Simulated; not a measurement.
# BaLiF3 with a F vacancy: unfolded bands

Aim: the bands of BaLiF3 with a F vacancy unfolded onto the small cell's zone, to see what the defect does to them. Spin–orbit coupling is left out of the bands throughout.

Method: DFT, LDA, plane-wave PAW, default files, scalar-relativistic.

Most raw output is cut from this account.

### 1. The host crystal

It takes space group Pm-3m (No. 221, cubic). The conventional cell has a = 3.989 Å, b = 3.989 Å, c = 3.989 Å, α = 90.00°, β = 90.00°, γ = 90.00°. Ba has 12 F at 2.82 Å nearest. F has 2 Li at 1.99 Å and 4 Ba at 2.82 Å nearest. Nearest to Li lie 6 F at 1.99 Å. Farther neighbours and most contacts between anions are not listed.

Coordinates:

```cif
data_structure
_symmetry_space_group_name_H-M 'Pm-3m'
_symmetry_Int_Tables_number 221
_cell_length_a 3.9886
_cell_length_b 3.9886
_cell_length_c 3.9886
_cell_angle_alpha 90.000
_cell_angle_beta 90.000
_cell_angle_gamma 90.000
_cell_volume 63.45
loop_
_atom_site_label
_atom_site_type_symbol
_atom_site_symmetry_multiplicity
_atom_site_Wyckoff_symbol
_atom_site_fract_x
_atom_site_fract_y
_atom_site_fract_z
_atom_site_occupancy
Ba1 Ba 1 a 0.00000 0.00000 0.00000 1
F1 F 3 c 0.50000 0.00000 0.50000 1
Li1 Li 1 b 0.50000 0.50000 0.50000 1
```

### 2. The host crystal

The perfect host is the reference for the supercell.

input.yaml

```yaml
crystal:
  lattice:
    - [3.98858164, 0.0, 0.0]
    - [0.0, 3.98858164, 0.0]
    - [0.0, 0.0, 3.98858164]
  atoms:
    - { symbol: Ba, position: [0.0, 0.0, 0.0] }
    - { symbol: F, position: [0.5, 0.0, 0.5] }
    - { symbol: F, position: [0.5, 0.5, 0.0] }
    - { symbol: F, position: [0.0, 0.5, 0.5] }
    - { symbol: Li, position: [0.5, 0.5, 0.5] }
kpoints:
  mp_grid: { grid: [8, 8, 8] }
  band_path:
    path:
      - [[0.0, 0.0, 0.0], [0.0, 0.5, 0.0], [0.5, 0.5, 0.0], [0.0, 0.0, 0.0], [0.5, 0.5, 0.5], [0.0, 0.5, 0.0]]
      - [[0.5, 0.5, 0.5], [0.5, 0.5, 0.0]]
    npoints: 11
scf:
  occupations: { method: fermi_dirac, width: 0.02 }
  n_extra_bands: 12
hamiltonian:
  xc: lda
  pseudopotentials: { kind: paw }
output:
  forces: true
  stress: true
  dos:
    projected: true
    de: 0.05
    e_range: [-30, 12]
    nscf_kmesh: { grid: [10, 10, 10] }
  fatbands: true
```

Run with:

```sh
> dft run input.yaml --threads 4 --pin off --max-ram 10240MiB --backend cpu --events-out ev --progress --plain --runs-dir out
```

Run time: 6.1 s. Hardware: 4 threads of Arm Neoverse N1, shared host; peak memory 0.37 GiB.

This step gave:

* free energy: -8372.0835 eV
* Fermi energy: 7.803 eV
* symmetry operations: 48
* pressure: -5.979 GPa
* gap on the k-mesh: 6.569 eV
* zero of energy: valence-band maximum
* share of occupied states in no projected shell: 0.0093 of the occupied states in the window
* gap on the path: 6.569 eV
* least direct gap on the path: 6.569 eV
* valence top on path: 0 eV

Electronic bands along the path, in eV, zero at the valence-band maximum; v1 is the highest filled band, c1 the lowest empty one:

```tsv
point	v4	v3	v2	v1
Γ	-0.86	0.00	0.00	0.00
0.45 of the way	-0.93	-0.42	-0.15	-0.15
X	-0.79	-0.79	-0.47	-0.47
0.45 of the way	-0.94	-0.71	-0.43	-0.33
M	-0.61	-0.61	-0.21	-0.19
0.45 of the way	-0.85	-0.68	-0.48	-0.05
Γ	-0.86	0.00	0.00	0.00
0.45 of the way	-1.20	-0.57	-0.13	-0.13
R	-0.20	-0.16	-0.16	-0.16
0.45 of the way	-0.46	-0.41	-0.36	-0.31
X	-0.79	-0.79	-0.47	-0.47
jump to R	-0.20	-0.16	-0.16	-0.16
0.45 of the way	-0.42	-0.42	-0.21	-0.17
M	-0.61	-0.61	-0.21	-0.19
```

Of the projections kept (Ba s, Ba p, F p, not projected), the largest for each band there; the rest of the weight can lie on other orbitals:

```tsv
point	v4	v3	v2	v1
Γ	F p 0.99	F p 0.97	F p 0.97	F p 0.97
X	F p 0.96	F p 0.96	F p 0.99	F p 0.99
M	F p 0.94	F p 0.94	F p 1.00	F p 0.99
Γ	F p 0.99	F p 0.97	F p 0.97	F p 0.97
R	F p 1.00	F p 0.99	F p 0.99	F p 0.99
X	F p 0.96	F p 0.96	F p 0.99	F p 0.99
```

Recipe: projected DOS times atomic cross section and asymmetry factor (linear light, 54.7° from the polarisation), occupied states only, Fermi edge at 300 K, a Lorentzian width of 0.05 eV growing by 0.03 eV per eV of binding energy, and a resolution of 0.1 eV. Curves are cut 10 eV under the photon energy, above any shell that the free atom's threshold puts out of reach, or at the lower edge of the window: 7.2 eV at 21.2 eV, 24.9 eV at 150 eV, 24.9 eV at 900 eV, 24.9 eV at 1486.7 eV and 24.9 eV at 8047.8 eV. Matrix elements of the solid and inelastic losses aren't modelled, nor non-dipole terms, which matter above 3 keV.

How the area divides among the shells (%):

```tsv
shell	21.2 eV	150 eV	900 eV	1486.7 eV	8047.8 eV
Ba 5s	0.0	2.0	9.3	12.4	27.8
Ba 5p	0.0	4.2	27.9	37.4	52.0
F 2s	0.0	24.5	43.2	38.9	18.5
F 2p	98.7	69.2	19.1	10.6	1.0
```

At this lattice the functional leaves a pressure of -6.0 GPa, which narrows the bands against the functional's own equilibrium.

### 3. Relaxing the atoms

System of this step: Ba4Li4F11. The cell holds 19 atoms: 4 Ba, 11 F and 4 Li. Its edges and angles: a = 6.908 Å, b = 6.908 Å, c = 6.908 Å, α = 109.5°, β = 109.5°, γ = 109.5°. It derives from BaLiF3. How the cell was made: vacancy; removed: F. Nearest the centre at fractional (0.500, 0.250, 0.250): Li16 at 1.99 Å, Li19 at 1.99 Å, Ba1 at 2.82 Å, Ba3 at 2.82 Å, F11 at 2.82 Å, F14 at 2.82 Å, F12 at 2.82 Å, Ba2 at 2.82 Å.

Atoms near a foreign or missing neighbour move off the ideal sites, so they are relaxed first.

input.yaml

```yaml
crystal:
  lattice:
    - [3.98858164, -3.98858164, -3.98858164]
    - [-3.98858164, 3.98858164, -3.98858164]
    - [3.98858164, 3.98858164, 3.98858164]
  atoms:
    - { symbol: Ba, position: [0.5, 0.5, 0.0], spin: 0.3 }
    - { symbol: Ba, position: [0.0, 0.0, 0.0], spin: 0.3 }
    - { symbol: Ba, position: [0.0, 0.5, 0.5] }
    - { symbol: Ba, position: [0.5, 0.0, 0.5], spin: 0.3 }
    - { symbol: F, position: [0.0, 0.75, 0.25] }
    - { symbol: F, position: [0.0, 0.25, 0.75] }
    - { symbol: F, position: [0.5, 0.75, 0.75] }
    - { symbol: F, position: [0.75, 0.75, 0.5] }
    - { symbol: F, position: [0.25, 0.25, 0.5], spin: 0.3 }
    - { symbol: F, position: [0.25, 0.75, 0.0], spin: 0.3 }
    - { symbol: F, position: [0.75, 0.25, 0.0], spin: 0.3 }
    - { symbol: F, position: [0.25, 0.5, 0.25], spin: 0.3 }
    - { symbol: F, position: [0.75, 0.0, 0.25], spin: 0.3 }
    - { symbol: F, position: [0.75, 0.5, 0.75] }
    - { symbol: F, position: [0.25, 0.0, 0.75], spin: 0.3 }
    - { symbol: Li, position: [0.5, 0.5, 0.5], spin: 0.3 }
    - { symbol: Li, position: [0.0, 0.0, 0.5] }
    - { symbol: Li, position: [0.0, 0.5, 0.0] }
    - { symbol: Li, position: [0.5, 0.0, 0.0], spin: 0.3 }
magnetization:
  spin_polarized: true
kpoints:
  mp_grid: { grid: [4, 4, 4] }
scf:
  occupations: { method: fermi_dirac, width: 0.02 }
  n_extra_bands: 15
hamiltonian:
  xc: lda
  pseudopotentials: { kind: paw }
output:
  forces: true
relax:
  f_tol: 0.04
  max_steps: 40
```

Elapsed: 4.7 min, on 4 threads; peak memory 1.2 GiB; 18 min of CPU time.

Step by step:

```tsv
step	energy less that of the first step (eV)	largest force component (eV/Å)
1	0.0000	0.3792
2	0.3748	0.8771
3	-0.0276	0.1605
4	-0.0336	0.1201
5	-0.0401	0.0395
6	-0.0401	0.0394
```

Relaxation step 2 was tried and not accepted.

The run keeps the 2 symmetry operations that it works with, so distortions that break them were not tested.

The atoms that moved most (Å):

```tsv
atom	dx	dy	dz	length
Li16	0.000	0.080	0.000	0.080
Li19	0.000	-0.080	0.000	0.080
Ba3	0.015	0.000	-0.015	0.021
Ba4	0.015	0.000	0.015	0.021
Ba1	-0.015	0.000	-0.015	0.021
Ba2	-0.015	0.000	0.015	0.021
F15	0.005	-0.017	0.000	0.017
F10	0.000	-0.017	-0.005	0.017
```

The relaxed structure:

```cif
data_structure
_symmetry_space_group_name_H-M 'P 1'
_symmetry_Int_Tables_number 1
_cell_length_a 6.9084
_cell_length_b 6.9084
_cell_length_c 6.9084
_cell_angle_alpha 109.471
_cell_angle_beta 109.471
_cell_angle_gamma 109.471
_cell_volume 253.81
loop_
_atom_site_label
_atom_site_type_symbol
_atom_site_fract_x
_atom_site_fract_y
_atom_site_fract_z
_atom_site_occupancy
Ba1 Ba 0.50000 0.50190 0.99810 1
Ba2 Ba 0.99621 0.99810 0.99810 1
Ba3 Ba 0.00379 0.50190 0.50190 1
Ba4 Ba 0.50000 0.99810 0.50190 1
F5 F 0.00000 0.75000 0.25000 1
F6 F 0.00000 0.25000 0.75000 1
F7 F 0.50000 0.75000 0.75000 1
F8 F 0.74941 0.75151 0.50210 1
F9 F 0.25059 0.25270 0.50210 1
F10 F 0.25059 0.74849 0.99790 1
F11 F 0.74941 0.24730 0.99790 1
F12 F 0.25059 0.50210 0.25270 1
F13 F 0.74941 0.99790 0.24730 1
F14 F 0.74941 0.50210 0.75151 1
F15 F 0.25059 0.99790 0.74849 1
Li16 Li 0.50000 0.50997 0.50997 1
Li17 Li 0.00000 0.00000 0.50000 1
Li18 Li 0.00000 0.50000 0.00000 1
Li19 Li 0.50000 0.99003 0.99003 1
```

Numbers from this step:

| Property | Result |
| --- | --- |
| free energy | -32690.6654 eV |
| Fermi energy | 10.16 eV |
| gap by band count | 0.2135 eV |
| magnetization | 0.9996 μB |
| absolute magnetization | 1.005 μB |
| symmetry operations | 2 |

The relaxation ends 2.1 meV an atom lower, with a largest force component of 0.039 eV/Å.

[end of part 1 of 3]

[Logs are printed without paths, hosts, clocks, repeated set-up lines and the standing remarks that a program may print on its own settings, such as how far it seeks lower states.]

[Hosts, paths, dates, database ids (printed as entryN), source tags and the programs' standing remarks are cut or masked in the printed files.]

[Maps of the electrostatic potential energy from the program leave out the sawtooth potential of an applied field or a dipole correction, so their vacuum need not be flat; work functions include it.]
